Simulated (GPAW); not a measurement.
**Cost against accuracy in the optics of CsSnI3**

Aim: to see which settings the spectrum of CsSnI3 depends on, and what each costs. The cell comes from an older database entry, whose edges can differ from later determinations, mostly by under a per cent.

Calculated with GPAW 26.7.0; DFT, PBE, plane-wave PAW (GPAW data sets), scalar-relativistic, RPA, optical limit.

The database entry behind the starting cell lists a temperature of 500 K, so it need not match the best structure at ambient conditions.

## Step 1: The starting structure

Symmetry: Pm-3m, No. 221, cubic system. Conventional cell: a = 6.206 Å, b = 6.206 Å, c = 6.206 Å, α = 90.00°, β = 90.00°, γ = 90.00°. Cs has 12 I at 4.39 Å nearest. I has 2 Sn at 3.10 Å and 4 Cs at 4.39 Å nearest. Nearest to Sn lie 6 I at 3.10 Å. Farther neighbours and most contacts between anions are not listed.

## Step 2: Ground state

First the ground state: is it a metal or has it a gap?

This step: DFT, PBE, plane-wave PAW (GPAW data sets), scalar-relativistic, ground state (GPAW 26.7.0).

gs.py

```python
from ase import Atoms
from ase.dft.bandgap import bandgap
from gpaw import GPAW, PW, FermiDirac

atoms = Atoms(['Cs', 'I', 'I', 'I', 'Sn'],
              cell=[[6.205700000000, 0.000000000000, 0.000000000000],
                    [0.000000000000, 6.205700000000, 0.000000000000],
                    [0.000000000000, 0.000000000000, 6.205700000000]],
              scaled_positions=[[0.000000000000, 0.000000000000, 0.000000000000],
                                [0.500000000000, 0.500000000000, 0.000000000000],
                                [0.500000000000, 0.000000000000, 0.500000000000],
                                [0.000000000000, 0.500000000000, 0.500000000000],
                                [0.500000000000, 0.500000000000, 0.500000000000]],
              pbc=[True, True, True])
atoms.calc = GPAW(mode=PW(500), xc='PBE', kpts={'size': (4, 4, 4), 'gamma': True},
                  occupations=FermiDirac(0.05), maxiter=150, txt='gs.txt')
print('energy (eV)', atoms.get_potential_energy())
print('Fermi level (eV)', atoms.calc.get_fermi_level())
print('valence electrons', atoms.calc.get_number_of_electrons())
print('gap (eV)', bandgap(atoms.calc, output=None)[0])
print('direct gap (eV)', bandgap(atoms.calc, direct=True, output=None)[0])
atoms.calc.write('gs.gpw')
```

On the command line:

```bash
OMP_NUM_THREADS=1 python gs.py
```

Numbers of over 12 decimals in the logs are rounded to 6 here.

The log of the run:

```text
__  _  _
 | _ |_)|_||  |
 |__||  | ||/\| - 26.7.0

Versions:
  Python: 3.12.14
  ASE:    3.29.0
  Numpy:  2.5.5
  Scipy:  1.18.1
  Libxc:  7.0.0

Input parameters:
  mode=PW(ecut=500.0),
  kpts=MonkhorstPack(size=(4, 4, 4), gamma=True),
  maxiter=150,
  occupations=Occupations(name='fermi-dirac', width=0.05, fixmagmom=False),
  xc=XC(name='PBE')

Diagonalizing LCAO Hamiltonian
Converting LCAO to pw mode
[...]
|         14 |        -1.260 |     2.000 |
|         15 |        -1.260 |     2.000 |
[...]
|         24 |         8.179 |     0.000 |
|         25 |         8.179 |     0.000 |

Gap: 0.284 eV
Transition (v -> c):
  (s=0, k=9, n=21, [0.50, 0.50, 0.50]) -> (s=0, k=9, n=22, [0.50, 0.50, 0.50])
No difference between direct/indirect transitions

--- standard output ---
energy (eV) -14.063610
Fermi level (eV) 3.603817
valence electrons 44.0
gap (eV) 0.284015
direct gap (eV) 0.284015
[key lines of the parts left out:]
Converged in 8 steps
Free energy:     -14.064203
dipole moment: (-65.277215, -65.277215, -65.277215)  # |e|*Ang
```

Elapsed: 24 s, on 1 thread of Arm Neoverse V2, shared host; peak memory 0.24 GiB.

Read-outs, printed or worked out from the files:

| Item | Value |
| --- | --- |
| energy | -14.06 eV |
| Fermi energy | 3.604 eV |
| gap on the k-mesh | 0.2840 eV |
| direct gap on the mesh | 0.2840 eV |
| electrons | 44 |

There is a gap, 0.28 eV on this mesh (points off the mesh can give less), so no carriers' term is needed.

## Step 3: Bands for the response

At the fixed density, many empty bands are solved on the mesh of the response, since the spectrum sums over them.

This step: DFT, PBE, plane-wave PAW (GPAW data sets), scalar-relativistic, bands at fixed density (GPAW 26.7.0).

nscf.py

```python
from ase.dft.bandgap import bandgap
from gpaw import GPAW, FermiDirac

calc = GPAW('gs.gpw').fixed_density(kpts={'size': (4, 4, 4), 'gamma': True}, nbands=103, convergence={'bands': 97},
                                    occupations=FermiDirac(0.001), txt='nscf.txt')
print('gap (eV)', bandgap(calc, output=None)[0])
print('direct gap (eV)', bandgap(calc, direct=True, output=None)[0])
print('top band over the Fermi level (eV)', min(calc.get_eigenvalues(kpt=k)[96] for k in range(len(calc.get_ibz_k_points()))) - calc.get_fermi_level())
calc.write('full.gpw', mode='all')
```

On the command line:

```bash
OMP_NUM_THREADS=1 python nscf.py
```

The log of the run:

```text
Diagonalizing LCAO Hamiltonian
Converting LCAO to pw mode
convergence criteria:
- Maximum integral of absolute [eigenst]ate change: 4e-08 eV^2 / valence electron
maximum number of iterations: 150

SCF iterations
|iter     |      energy | eigst |  dens |
|iter:   1||             | +3.71 |       |
|iter:   2||             | +2.44 |       |
|iter:   3||             | +1.53 |       |
[...]
|iter:  38||             | -7.18 |       |
|iter:  39||             | -7.26 |       |
|iter:  40||             | -7.43c|       |
SCF steps: 40
  __  _  _
 | _ |_)|_||  |
 |__||  | ||/\| - 26.7.0

Versions:
  Python: 3.12.14
  ASE:    3.29.0
  Numpy:  2.5.5
  Scipy:  1.18.1
  Libxc:  7.0.0

Input parameters:
  mode=PW(ecut=500.0),
  convergence={'bands': 97},
  gpts=array([35, 35, 35]),
  kpts=MonkhorstPack(size=(4, 4, 4), gamma=True),
  maxiter=150,
  nbands=103,
  occupations=Occupations(name='fermi-dirac', width=0.001, fixmagmom=False),
  parallel={},
  xc=XC(name='PBE')

--- standard output ---
gap (eV) 0.284015
direct gap (eV) 0.284015
top band over the Fermi level (eV) 22.638000
```

Run time: 6.4 min. Hardware: 1 thread; peak memory 0.35 GiB.

## Step 4: Dielectric function, RPA

Transitions between filled and empty bands, summed over the zone, give the optical response, so mesh, band count and broadening shape it.

The induced potential is part of this response.

This step: DFT, PBE, plane-wave PAW (GPAW data sets), scalar-relativistic, RPA, optical limit (GPAW 26.7.0).

df.py

```python
from gpaw.response.df import DielectricFunction

df = DielectricFunction('full.gpw', frequencies={'type': 'nonlinear', 'domega0': 0.03, 'omega2': 8},
                        ecut=50,
                        eta=0.1,
                        nbands=97,
                        txt='df.txt')
for direction in ['x']:
    df.get_dielectric_function(xc='RPA', direction=direction, filename=f'df_{direction}.csv')
```

On the command line:

```bash
OMP_NUM_THREADS=1 python df.py
```

The log of the run:

```text
Using integrator: PointIntegrator
NonLinearFrequencyDescriptor(from 0.000 to 46.201 eV, 455 points)
Nonperiodic BCs:  [False False False]
Using integrator: PointIntegrator
NonLinearFrequencyDescriptor(from 0.000 to 46.201 eV, 455 points)
Nonperiodic BCs:  [False False False]

Calculating chi0 body with:
    Ground state adapter containing:
    Number of spins: 1
    Number of kpoints: 64
    Number of irreducible kpoints: 10
    Number of completely occupied states: 22
    Number of partially occupied states: 22

    Linear response parametrization:
    q_c: [0.0, 0.0, 0.0]
[...]
Calculating chi0 optical extensions with:
    Ground state adapter containing:
    Number of spins: 1
    Number of kpoints: 64
    Number of irreducible kpoints: 10
    Number of completely occupied states: 22
    Number of partially occupied states: 22

    Linear response parametrization:
    Number of frequency points: 455
    Planewave cutoff: 50.0
    Number of bands: 97
    Number of planewaves: 179
    Broadening (eta): 0.1
Integrating chi0 head and wings.

Symmetries of q_c:
    Direct symmetries (Uq -> q): 48
    Indirect symmetries (TUq -> q): 0
In total 48 allowed symmetries.

10 groups of equivalent kpoints. 84.375% reduction.

Integral kind: spectral function wings
```

The job ended after 35 s (1 thread; peak memory 0.95 GiB).

Read-outs, printed or worked out from the files:

* electronic dielectric constant ε∞, mean over x, y and z (by symmetry where fewer were run): 77.26

The Im ε, E ∥ x has structure finer than the step of the table below, so its rows give means over 0.5 eV, whole bins alone (the curve runs from 0 to 15.0 eV). Peaks (eV: height): 0.30: 96.0, 1.25: 30.0, 2.10: 20.2.

Sum at mesh points, not converged in k; values under the direct gap are tails of Lorentzian lines. Im ε, E ∥ x against photon energy; means over each step:

photon energy (eV), Im ε, E ∥ x and a bar:
```
      0.5       34.6 ##############################
      1.0       11.3 #########
      1.5       13.5 ###########
      2.0       11.9 ##########
      2.5       11.5 ##########
      3.0        5.3 ####
      3.5        2.8 ##
      4.0        1.1 
      4.5        2.0 #
      5.0        2.5 ##
      5.5        1.6 #
      6.0        2.6 ##
      6.5        3.9 ###
      7.0        2.4 #
      7.5        1.7 #
      8.0        2.1 #
      8.5        2.5 #
      9.0        2.2 #
      9.5        1.4 
     10.0        1.4 
     10.5        1.0 
     11.0        1.1 
     11.5        0.8 
     12.0        1.0 
     12.5        1.3 
     13.0        1.2 
     13.5        1.0 
     14.0        1.0 
     14.5        0.8
```

## Step 5: Broadening, 0.5 eV

The broadening is typed; it stands in for lifetimes and for the finite mesh, and it sets peak heights.

Edit df.py of step 4 so:

```diff
@@ -4,3 +4,3 @@
                         ecut=50,
-                        eta=0.1,
+                        eta=0.5,
                         nbands=97,
```

On the command line:

```bash
OMP_NUM_THREADS=1 python df.py
```

The log of the run:

```text
Using integrator: PointIntegrator
NonLinearFrequencyDescriptor(from 0.000 to 46.201 eV, 455 points)
Nonperiodic BCs:  [False False False]
Using integrator: PointIntegrator
NonLinearFrequencyDescriptor(from 0.000 to 46.201 eV, 455 points)
Nonperiodic BCs:  [False False False]

Calculating chi0 body with:
    Ground state adapter containing:
    Number of spins: 1
    Number of kpoints: 64
    Number of irreducible kpoints: 10
    Number of completely occupied states: 22
    Number of partially occupied states: 22

    Linear response parametrization:
    q_c: [0.0, 0.0, 0.0]
[...]
Calculating chi0 optical extensions with:
    Ground state adapter containing:
    Number of spins: 1
    Number of kpoints: 64
    Number of irreducible kpoints: 10
    Number of completely occupied states: 22
    Number of partially occupied states: 22

    Linear response parametrization:
    Number of frequency points: 455
    Planewave cutoff: 50.0
    Number of bands: 97
    Number of planewaves: 179
    Broadening (eta): 0.5
Integrating chi0 head and wings.

Symmetries of q_c:
    Direct symmetries (Uq -> q): 48
    Indirect symmetries (TUq -> q): 0
In total 48 allowed symmetries.

10 groups of equivalent kpoints. 84.375% reduction.

Integral kind: spectral function wings
```

It took 35 s on 1 thread; peak memory 0.95 GiB.

This step gave:

* electronic dielectric constant ε∞, mean over x, y and z (by symmetry where fewer were run): 30.18

The Im ε has structure finer than the step of the table below, so its rows give means over 0.5 eV, whole bins alone (the curve runs from 0 to 15.0 eV). Peaks (eV: height): base run 0.30: 96.0, 1.25: 30.0, 2.10: 20.2; broadening, 0.5 eV 0.43: 14.2.

The runs together. Im ε against photon energy; means over each step:

```
photon energy (eV)  base run  broadening, 0.5 eV
               0.5      34.6                13.1
               1.0      11.3                10.9
               1.5      13.5                10.6
               2.0      11.9                9.89
               2.5      11.5                8.53
               3.0      5.28                5.63
               3.5      2.78                3.61
               4.0      1.07                2.42
               4.5      2.04                2.33
               5.0      2.54                2.35
               5.5      1.61                2.22
               6.0      2.65                2.55
               6.5      3.86                2.81
               7.0      2.36                2.43
               7.5      1.75                2.07
               8.0      2.14                2.07
               8.5      2.47                2.13
               9.0      2.17                1.93
               9.5      1.39                1.57
              10.0      1.35                1.35
              10.5     0.987                1.19
              11.0      1.12                1.10
              11.5     0.847                1.03
              12.0     0.997                1.07
              12.5      1.33                1.15
              13.0      1.16                1.09
              13.5     0.951                1.00
              14.0     0.994               0.950
              14.5     0.837               0.889
```

ε∞ goes from 77.3 to 30.2, at about the same cost with the bands' step included (this step alone took 35 s, against 35 s).

## Step 6: Fewer bands

Transitions reach only as high as the empty bands summed, and the bands left out also lower the static response.

Edit df.py of step 5 so:

```diff
@@ -4,4 +4,4 @@
                         ecut=50,
-                        eta=0.5,
-                        nbands=97,
+                        eta=0.1,
+                        nbands=47,
                         txt='df.txt')
```

On the command line:

```bash
OMP_NUM_THREADS=1 python df.py
```

The log of the run:

```text
Using integrator: PointIntegrator
NonLinearFrequencyDescriptor(from 0.000 to 33.644 eV, 410 points)
Nonperiodic BCs:  [False False False]
Using integrator: PointIntegrator
NonLinearFrequencyDescriptor(from 0.000 to 33.644 eV, 410 points)
Nonperiodic BCs:  [False False False]

Calculating chi0 body with:
    Ground state adapter containing:
    Number of spins: 1
    Number of kpoints: 64
    Number of irreducible kpoints: 10
    Number of completely occupied states: 22
    Number of partially occupied states: 22

    Linear response parametrization:
    q_c: [0.0, 0.0, 0.0]
[...]
Calculating chi0 optical extensions with:
    Ground state adapter containing:
    Number of spins: 1
    Number of kpoints: 64
    Number of irreducible kpoints: 10
    Number of completely occupied states: 22
    Number of partially occupied states: 22

    Linear response parametrization:
    Number of frequency points: 410
    Planewave cutoff: 50.0
    Number of bands: 47
    Number of planewaves: 179
    Broadening (eta): 0.1
Integrating chi0 head and wings.

Symmetries of q_c:
    Direct symmetries (Uq -> q): 48
    Indirect symmetries (TUq -> q): 0
In total 48 allowed symmetries.

10 groups of equivalent kpoints. 84.375% reduction.

Integral kind: spectral function wings
```

The job ended after 18 s (1 thread; peak memory 0.91 GiB).

Numbers from this step:

| Item | Value |
| --- | --- |
| electronic dielectric constant ε∞, mean over x, y and z (by symmetry where fewer were run) | 76.86 |

The runs together. Im ε against photon energy; read off at these points:

```
photon energy (eV)  base run  fewer bands
              0.00         0            0
              0.30      95.8         95.6
              0.50      18.6         18.6
              1.00      6.64         6.57
              1.25      29.4         29.4
              1.50      14.1         14.1
              2.00      13.3         13.2
              2.10      19.9         19.8
              2.50      9.11         9.20
              3.00      4.73         4.67
              3.50      2.30         2.31
              4.00      1.02         1.01
              4.50      1.81         1.79
              5.00      2.75         2.77
              5.50      1.57         1.54
              6.00      2.95         2.86
              6.50      3.97         3.90
              7.00      2.16         2.19
              7.50      1.82            -
              8.00      2.40            -
              8.50      2.47            -
              9.00      2.19            -
              9.50      1.40            -
             10.00      1.38            -
             10.50     0.875            -
             11.00      1.17            -
             11.50     0.856            -
             12.00     0.990            -
             12.50      1.28            -
             13.00      1.22            -
             13.50     0.992            -
             14.00      1.10            -
             14.50     0.887            -
```

ε∞ goes from 77.3 to 76.9, at about the same cost with the bands' step included (this step alone took 18 s, against 35 s).

## Step 7: Local-field cutoff, 15 eV

Local fields come from the short-wavelength part of the response; the cutoff sets how many plane waves describe it.

df.py

```python
from gpaw.response.df import DielectricFunction

df = DielectricFunction('full.gpw', frequencies={'type': 'nonlinear', 'domega0': 0.03, 'omega2': 8},
                        ecut=15,
                        eta=0.1,
                        nbands=97,
                        txt='df.txt')
for direction in ['x']:
    df.get_dielectric_function(xc='RPA', direction=direction, filename=f'df_{direction}.csv')
```

On the command line:

```bash
OMP_NUM_THREADS=1 python df.py
```

The log of the run:

```text
Using integrator: PointIntegrator
NonLinearFrequencyDescriptor(from 0.000 to 46.201 eV, 455 points)
Nonperiodic BCs:  [False False False]
Using integrator: PointIntegrator
NonLinearFrequencyDescriptor(from 0.000 to 46.201 eV, 455 points)
Nonperiodic BCs:  [False False False]

Calculating chi0 body with:
    Ground state adapter containing:
    Number of spins: 1
    Number of kpoints: 64
    Number of irreducible kpoints: 10
    Number of completely occupied states: 22
    Number of partially occupied states: 22

    Linear response parametrization:
    q_c: [0.0, 0.0, 0.0]
[...]
Calculating chi0 optical extensions with:
    Ground state adapter containing:
    Number of spins: 1
    Number of kpoints: 64
    Number of irreducible kpoints: 10
    Number of completely occupied states: 22
    Number of partially occupied states: 22

    Linear response parametrization:
    Number of frequency points: 455
    Planewave cutoff: 15.0
    Number of bands: 97
    Number of planewaves: 27
    Broadening (eta): 0.1
Integrating chi0 head and wings.

Symmetries of q_c:
    Direct symmetries (Uq -> q): 48
    Indirect symmetries (TUq -> q): 0
In total 48 allowed symmetries.

10 groups of equivalent kpoints. 84.375% reduction.

Integral kind: spectral function wings
```

Run time: 29 s. Hardware: 1 thread; peak memory 0.41 GiB.

This step gave:

```
electronic dielectric constant ε∞, mean over x, y and z (by symmetry where fewer were run) : 82.51
```

The local-field cutoff is low, so local fields may not be converged.

The Im ε has structure finer than the step of the table below, so its rows give means over 0.5 eV, whole bins alone (the curve runs from 0 to 15.0 eV). Peaks (eV: height): base run 0.30: 96.0, 1.25: 30.0, 2.10: 20.2; local-field cutoff, 15 eV 0.27: 101, 1.21: 34.1, 2.06: 21.8.

The runs together. Table of Im ε by photon energy; means over each step:

```
photon energy (eV)  base run  local-field cutoff, 15 eV
               0.5      34.6                       35.7
               1.0      11.3                       13.3
               1.5      13.5                       14.0
               2.0      11.9                       13.2
               2.5      11.5                       10.9
               3.0      5.28                       5.15
               3.5      2.78                       2.54
               4.0      1.07                       1.06
               4.5      2.04                       2.18
               5.0      2.54                       2.53
               5.5      1.61                       1.69
               6.0      2.65                       2.96
               6.5      3.86                       4.34
               7.0      2.36                       2.57
               7.5      1.75                       2.04
               8.0      2.14                       2.73
               8.5      2.47                       3.13
               9.0      2.17                       2.16
               9.5      1.39                       1.44
              10.0      1.35                       1.41
              10.5     0.987                       1.12
              11.0      1.12                       1.13
              11.5     0.847                      0.934
              12.0     0.997                       1.20
              12.5      1.33                       1.35
              13.0      1.16                       1.20
              13.5     0.951                       1.08
              14.0     0.994                       1.04
              14.5     0.837                      0.912
```

ε∞ goes from 77.3 to 82.5, at about the same cost with the bands' step included (this step alone took 29 s, against 35 s).

(Continued in part 2 of 2.)

[Machine, clock and banner lines and Python warnings are left out of the logs.]

[Logs are printed without paths, hosts, clocks, repeated set-up lines and the standing remarks that a program may print on its own settings, such as how far it seeks lower states.]

[Hosts, paths, dates, database ids (printed as entryN), source tags and the programs' standing remarks are cut or masked in the printed files.]
